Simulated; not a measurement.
# The substitutional impurity C_Li in LiF (Fm-3m) at charge +1, part 2 of 2

Aim: the structure, spin and electronic states of C_Li in LiF (Fm-3m) with charge +1. The model is a cell of 54 host atoms with 1 Li taken out and 1 C put in.

Plane-wave PAW DFT, PBEsol; relaxation and single points of a defect supercell at fixed charge in a uniform background.

So far. Step 2 (Relaxing the atoms, PBEsol): Among the atoms that came to bonding distance: F28–C51 1.50 Å (from 2.00); F44–C51 1.50 Å (from 2.00); F46–C51 1.50 Å (from 2.00).

### 3. Single point on the relaxed structure

Level of this step: plane-wave PAW DFT, PBEsol; single point of a charged defect supercell on the structure relaxed with PBEsol; PAW set soft_1.

The relaxed structure is kept and the sampling changed to a 2×2×2 shifted mesh. This run also reports how far each state near the gap is spread.

The sampling is now a 2×2×2 shifted mesh.

File qp1.point/input.yaml:

```yaml
crystal:
  checkpoint: "../qp1.relax.run"
  host: checkpoint
total_charge: 1
basis:
  ecutwfc: 420
  xc_grid: 2
hamiltonian:
  xc: pbesol
  pseudopotentials: { kind: paw, paw: { folder: soft_1 }, xc_functional: pbe }
kpoints:
  mp_grid: { grid: [2, 2, 2], shift: [0.5, 0.5, 0.5] }
scf:
  occupations: { method: fermi_dirac, width: 0.01 }
  max_iter: 60
output:
  forces: true
  eigenvalues: true
  charged_corrections:
    epsilon: 2.09
    static_epsilon: 9.46
    defect_position: [0.666667, 0.666667, 0.333333]
  eigenstates: { localisation: true }
  populations: true
  band_densities: [{ bands: [v1, v1] }, { bands: [c1, c1] }]
  write_density: true
  write_potential: true
  volumetric_format: npy
checkpoint:
  read: "../qp1.relax.run"
  write: "../qp1.point.run"
  compress: false
  write_wavefunctions: false
  write_every: 100000
```

On the command line:

```sh
> dft run input.yaml --threads 4 --pin off --max-ram 7536MiB --backend cpu --events-out ev --progress --plain --runs-dir out
```

Numbers of over 12 decimals in the logs are rounded to 6 here.

Log:

```text
[...]
crystal.checkpoint: the structure is that of <dir>, a `relax` run, at its step 12: its result, under pbesol at a charge of 1 e; 54 atoms read, 0 with a starting moment; crystal.structure_sha256 for this input is
[...]
Crystal: 54 atoms, lattice volume = 434.138 Å³
Basis set: ecut = 420 eV, 8441 PW (Γ), exchange–correlation on 120×120×120 points (8 copies of the dense FFT grid, shifted against one another)
Bands: 189, of which v1, the nominal top of the filled ones, is band 135 counted from 1 (134 counted from 0)
Symmetry: 1 space group operations
[...]
k-points: 4 of 8 (time reversal used)
[...]
Stability of the state it starts from, as read at its close in the unpolarized treatment: not read negative (Ritz values of 1 − χ₀K, real part plus size of imaginary part, from 1.1 to 1.8, by its mixing steps under no symmetry)
[...]
iter 1 solved again at ethr=6.92e-7 eV; its pass at ethr=3.10e-3 eV (dr2=1.87e-3 eV) is discarded
[...]
SCF iter   6: F=-27215.680744 eV  HF=-27215.680744 eV  |F-HF|=6.64e-9  |Δ(HF+E_count)|=   2.55e-8  Δρ=1.81e-6  dr2=1.15e-8  ethr=3.44e-11  ⟨swp⟩=13.0  Hψ=5053  notcnv=0
SCF 1 converged in 6 iterations: F = -27215.680744 eV  dr2 = 1.15e-8
[...]
SCF converged after 6 iterations
Free energy (F): -27215.680744 eV
[...]
Internal energy: -27215.680744 eV  (E = F + TS)
E sigma→0 (E₀):  -27215.680744 eV
Fermi energy:    6.420885 eV
[...]
--- Forces (eV/Å), atoms counted from 1 ---
  atom   1  Li     0.00075127    -0.00011138    -0.00154395
  atom   2  F     -0.00139090     0.00691000    -0.00053074
  [... 18 atoms left out ...]
  atom  21  Li    -0.00169150     0.00249161     0.00010202
  [... 6 atoms left out ...]
  atom  28  F      0.00150264    -0.00928599    -0.03747449
  [... 3 atoms left out ...]
  atom  32  F     -0.00019547     0.00464228     0.00003869
  [... 1 atom left out ...]
  atom  34  F     -0.00628314    -0.00124919    -0.00020766
  [... 2 atoms left out ...]
  atom  37  Li    -0.00013646     0.00240949    -0.00196823
  [... 1 atom left out ...]
  atom  39  Li     0.00465477     0.00202686     0.00444451
  [... 4 atoms left out ...]
  atom  44  F     -0.03883757    -0.00815762     0.00107450
  [... 1 atom left out ...]
  atom  46  F      0.01041928     0.04217805     0.01080843
  [... 3 atoms left out ...]
  atom  50  F     -0.00007667    -0.00133709    -0.00627678
  atom  51  C      0.02515521    -0.03034534     0.02455031
  [... 3 atoms left out ...]
  max |Σ_I F_I| component: 5.97e-6 eV/Å
--- Charged-cell corrections in eV (Makov–Payne, q = +1.000 e, ε = 2.090 of the electrons, 9.460 with the ions) ---
[...]
E_corr1          = +1.314032  (monopole, q²α_M/2εL)
  F Makov-Payne    = n/a  (the rows are of the electrons' constant alone; dft place-levels tells what screens the charge)
[...]
--- Band table (eV) ---
[...]
[... further k-points left out ...]
--- Löwdin populations: 54 sites ---
  site symbol       q [e]
     0     Li      2.2181
     1      F      7.7187
  [... 18 atoms left out ...]
    20     Li      2.2192
  [... 6 atoms left out ...]
    27      F      7.3109
  [... 3 atoms left out ...]
    31      F      7.7156
  [... 1 atom left out ...]
    33      F      7.7157
  [... 2 atoms left out ...]
    36     Li      2.2192
  [... 1 atom left out ...]
    38     Li      2.2192
  [... 4 atoms left out ...]
    43      F      7.3107
  [... 1 atom left out ...]
    45      F      7.3107
  [... 3 atoms left out ...]
    49      F      7.7157
    50      C      3.6016
  [... 3 atoms left out ...]
  spilling = 0.005775 (of n_electrons = 270.000000)
--- Band densities, each state counted as filled ---
  window                                       electrons  max residual (eV)  cut levels
  bands: [v1, v1]                               2.000000             1.7e-9           0
  bands: [c1, c1]                               2.000000             4.2e-5           0
```

The job ended after 28 s (4 threads of Arm Neoverse V1, shared host; peak memory 1.7 GiB).

Under PBEsol at a 2×2×2 shifted mesh the largest force component on this structure is 0.04 eV/Å.

States next to the filling edge at the first k-point, on the run's own zero (eigenstates.tsv). The participation number counts the atoms that a state is spread over, of 54; bands count from 0.

| spin | band | energy (eV) | occupation | participation | largest share on | share |
| --- | --- | --- | --- | --- | --- | --- |
| both | 129 | 1.042 | 2.00 | 16.0 | F34 | 0.13 |
| both | 130 | 1.083 | 2.00 | 12.3 | F32 | 0.19 |
| both | 131 | 1.091 | 2.00 | 18.2 | F32 | 0.14 |
| both | 132 | 1.169 | 2.00 | 11.4 | F32 | 0.19 |
| both | 133 | 1.259 | 2.00 | 7.8 | F34 | 0.22 |
| both | 134 | 3.649 | 2.00 | 3.2 | C51 | 0.54 |
| both | 135 | 9.137 | 0.00 | 3.9 | C51 | 0.47 |
| both | 136 | 9.238 | 0.00 | 3.3 | C51 | 0.52 |
| both | 137 | 9.595 | 0.00 | 6.5 | C51 | 0.35 |
| both | 138 | 10.756 | 0.00 | 29.5 | C51 | 0.13 |
| both | 139 | 11.508 | 0.00 | 48.3 | Li17 | 0.03 |

Under PBEsol at the first k-point of a 2×2×2 shifted mesh, the highest filled state is spread over 3 of 54 atoms, and the lowest empty one, 5.49 eV above it, is spread over 4 of 54 atoms.

Löwdin populations of the atoms near the centre, and their excess over far atoms of the same element, which can also hold differences between inequivalent host sites (the log counts sites from 0):

| atom | distance from the centre (Å) | electrons | excess |
| --- | --- | --- | --- |
| C51 | 0.42 | 3.602 | - |
| F28 | 1.75 | 7.311 | -0.408 |
| F44 | 1.75 | 7.311 | -0.408 |
| F46 | 1.75 | 7.311 | -0.408 |
| F32 | 2.23 | 7.716 | -0.003 |
| F34 | 2.23 | 7.716 | -0.003 |
| F50 | 2.24 | 7.716 | -0.003 |
| Li39 | 2.67 | 2.219 | 0.002 |

Smooth density of the highest filled band in the ac plane at fractional y = 0.667, through the centre, with atoms of Li and C within 0.45 Å of it.

Values in Å⁻³, 13 rows by 16 columns, each cell a mean:
```
0.0 0.0 0.0 0.0 0.0 0.0 0.0 0.0 0.0 0.0 0.0 0.0 0.0 0.0 0.0 0.0
0.0 0.0 0.0 0.0 0.0 0.0 0.0 0.0 0.0 0.0 0.0 0.0 0.0 0.0 0.0 0.0
0.0 0.0 0.0 0.0 0.0 0.0 0.0 0.0 0.0 0.0 0.0 0.0 0.0 0.0 0.0 0.0
0.0 0.0 0.0 0.0 0.0 0.0 0.0 0.0 0.0 0.0 0.0 0.0 0.0 0.0 0.0 0.0
0.0 0.0 0.0 0.0 0.0 0.0 0.0 0.0 0.0 0.0 0.0 0.0 0.0 0.0 0.0 0.0
0.0 0.0 0.0 0.0 0.0 0.0 0.0 0.0 0.0 0.0 0.0 0.0 0.0 0.0 0.0 0.0
0.0 0.0 0.0 0.0 0.0 0.0 0.0 0.0 0.0 0.0 0.0 0.0 0.0 0.0 0.0 0.0
0.0 0.0 0.0 0.0 0.0 0.0 0.0 0.0 0.0 0.3 0.5 0.2 0.0 0.0 0.0 0.0
0.0 0.0 0.0 0.0 0.0 0.0 0.0 0.0 0.0 0.3 1.1 0.9 0.2 0.0 0.0 0.0
0.0 0.0 0.0 0.0 0.0 0.0 0.0 0.0 0.0 0.0 0.3 0.5 0.2 0.0 0.0 0.0
0.0 0.0 0.0 0.0 0.0 0.0 0.0 0.0 0.0 0.0 0.0 0.0 0.0 0.0 0.0 0.0
0.0 0.0 0.0 0.0 0.0 0.0 0.0 0.0 0.0 0.0 0.0 0.0 0.0 0.0 0.0 0.0
0.0 0.0 0.0 0.0 0.0 0.0 0.0 0.0 0.0 0.0 0.0 0.0 0.0 0.0 0.0 0.0
```
Columns run along a (8.5 Å), rows up along c (8.5 Å). Atoms in or near the plane, at fractional coordinates: Li at (0.01, 0.99), Li at (0.01, 0.32), Li at (0.00, 0.67), Li at (0.33, 0.00), Li at (0.33, 0.32), Li at (0.33, 0.67), Li at (0.65, 0.99), C at (0.69, 0.35), Li at (0.65, 0.67).

Smooth density of the lowest empty band in the ac plane at fractional y = 0.667, through the centre, with atoms of Li and C within 0.45 Å of it.

Ten steps, logarithmic in the rise over the least value, from '_' (0.00 Å⁻³) to '@' (0.33 Å⁻³), each cell a mean:
```
____________________________________..........__
________________________________________________
________________________________________________
________________________________________________
________________________________________________
________________________________________________
________________________________________________
________________________________________________
__________________________....__________________
______________............::::..........________
______________........::::------::........______
______________........::--==++++--::........____
______________........::==**####**==::........__
______________........::==**%%%%%%**==::......__
________________....::--++##%%@@@@%%**==::....__
__________________..::--++##@@@@%%@@%%**--::....
____________________..::==**%%@@@@@@@@##++--..__
______________________..--++##%%@@%%%%##++--::..
______________________..::--++**####****++--::..
________________________..::--==++======----....
__________________________....::----::::::::..__
______________________________..::::..........__
________________________________..............__
__________________________________............__
```
Columns run along a (8.5 Å), rows up along c (8.5 Å). Atoms in or near the plane, at fractional coordinates: Li at (0.01, 0.99), Li at (0.01, 0.32), Li at (0.00, 0.67), Li at (0.33, 0.00), Li at (0.33, 0.32), Li at (0.33, 0.67), Li at (0.65, 0.99), C at (0.69, 0.35), Li at (0.65, 0.67).

Electrostatic potential energy in the ac plane at fractional y = 0.667, through the centre, with atoms of Li and C within 0.45 Å of it. With pseudopotentials it is smooth inside the atoms' cores, unlike the true potential.

Ten even steps from '_' (-29 eV) to '@' (8 eV), each cell a mean:
```
__..++%%@@@@##--__..**@@@@@@##::__--##@@@@@@%%++
**==**%%@@@@@@##++==##@@@@@@@@##++++%%@@@@@@@@%%
@@%%%%@@@@@@@@@@%%%%%%@@@@@@@@@@%%%%@@@@@@@@@@@@
@@@@@@@@@@@@@@@@@@@@@@@@@@@@@@@@@@@@@@@@@@@@@@@@
@@@@@@@@@@@@%%@@@@@@@@@@@@@@%%@@@@@@@@@@@@@@@@@@
%%@@@@@@@@%%**++##@@@@@@@@%%**++##@@@@@@@@%%##**
--##@@@@@@%%==..::**@@@@@@%%--..--##@@@@@@%%++::
__--%%@@@@@@**..__::%%@@@@%%==____==%%@@@@@@++__
__::**@@@@@@%%==..::##@@@@@@##--..--##@@@@@@##--
++++##@@@@@@@@%%****%%@@@@@@@@%%****%%@@@@@@@@%%
@@%%@@@@@@@@@@@@@@%%@@@@@@@@@@@@@@%%@@@@@@@@@@@@
@@@@@@@@@@@@@@@@@@@@@@@@@@@@@@@@@@@@@@@@@@@@@@@@
@@@@@@@@@@@@@@@@@@@@@@@@@@@@@@@@@@@@@@@@@@@@@@@@
%%@@@@@@@@@@%%%%%%@@@@@@@@@@%%##%%@@@@@@@@@@%%##
==##@@@@@@%%++--++%%@@@@@@%%**::--##@@@@@@%%**--
__--##@@@@%%==____==%%@@@@@@**____--%%@@@@@@**..
__..++@@@@@@##::__::##@@@@@@%%==..::##@@@@@@%%==
==--**%%@@@@@@**--==##@@@@@@@@%%****%%@@@@@@@@##
%%##%%@@@@@@@@@@%%##%%@@@@@@@@@@@@%%@@@@@@@@@@@@
@@@@@@@@@@@@@@@@@@@@@@@@@@@@@@@@@@@@@@@@@@@@@@@@
@@@@@@@@@@@@@@@@@@@@@@@@@@@@@@@@@@@@@@@@@@@@@@@@
##@@@@@@@@%%##**%%@@@@@@@@%%####%%@@@@@@@@@@%%**
--**@@@@@@%%==::--##@@@@@@%%==::==%%@@@@@@%%**::
__::##@@@@%%++____--%%@@@@%%--____++%%@@@@@@**..
```
Columns run along a (8.5 Å; values clipped at the 3rd and 97th percentile), rows up along c (8.5 Å). Atoms in or near the plane, at fractional coordinates: Li at (0.01, 0.99), Li at (0.01, 0.32), Li at (0.00, 0.67), Li at (0.33, 0.00), Li at (0.33, 0.32), Li at (0.33, 0.67), Li at (0.65, 0.99), C at (0.69, 0.35), Li at (0.65, 0.67).

From the caveats of place-levels on the PBEsol run of this state at a 2×2×2 shifted mesh, each cut to its opening words:

- charge +1: it parts from the run at its places by a charge that spreads by about 1.5 Å along one vector (1.2 Å or more is wide), by its potential at epsilon 2.09, taken [...]
- charge +1: its alignment with the host at atomic sites is doubtful: the cell is too small to show whether the defect's potential has decayed: take a larger one

### 4. What came out

```yaml
charge: +1
total_moment: none, the run has no spin polarisation
energy_gained_in_the_first_finished_relaxation_of_this_state_as_set_up: 1.57 eV, from the randomly displaced start
largest_displacement_from_the_ideal_sites: 0.42 Å
neighbours_of_c51: F 1.50, F 1.50, F 1.50, F 2.50, F 2.50, F 2.50 Å
move_of_c51_off_its_site: 0.42 Å
highest_filled_state_at_the_first_k_point: spread over 3 of 54 atoms
lowest_empty_state_at_the_first_k_point: 5.49 eV above it, spread over 4 of 54 atoms
```

**Reading.** At charge +1 the cell relaxes by 1.57 eV from its start (a figure that depends in part on that start) in its first finished relaxation; after the last one (PBEsol) atoms stand up to 0.42 Å from the ideal sites; at the first k-point the highest filled state is spread over 3 of 54 atoms and the lowest empty one lies 5.49 eV above it. place-levels (PBEsol) holds charge +1 at 0 μB, and puts (+2/+1) at 2.26 eV and (+1/0) at 4.52 eV above the valence top, with a gap of 9.06 eV. The energy fell by 1.570 eV from the randomly displaced start; against the sites as typed, C51 ends farthest off, by 0.42 Å, once the mean shift is taken out. Against a neutral run at the same places, place-levels reads the difference in charge as wide (1.52 Å where it is widest against the cell, wide from 1.20 Å); the carrier so read can be that of either run. What this leaves open: the images are only 8.5 Å apart; PBEsol makes the gap too small and tends to spread out bound carriers.

[Logs are printed without paths, hosts, clocks, repeated set-up lines and the standing remarks that a program may print on its own settings, such as how far it seeks lower states.]

[Hosts, paths, dates, database ids (printed as entryN), source tags and the programs' standing remarks are cut or masked in the printed files.]

[A defect's name tells the site on which it was built; relaxed atoms can leave that site.]

[For some hosts the program warned that the k-mesh of the response run may be too coarse for force constants and the static dielectric constant; such warnings are not shown here.]
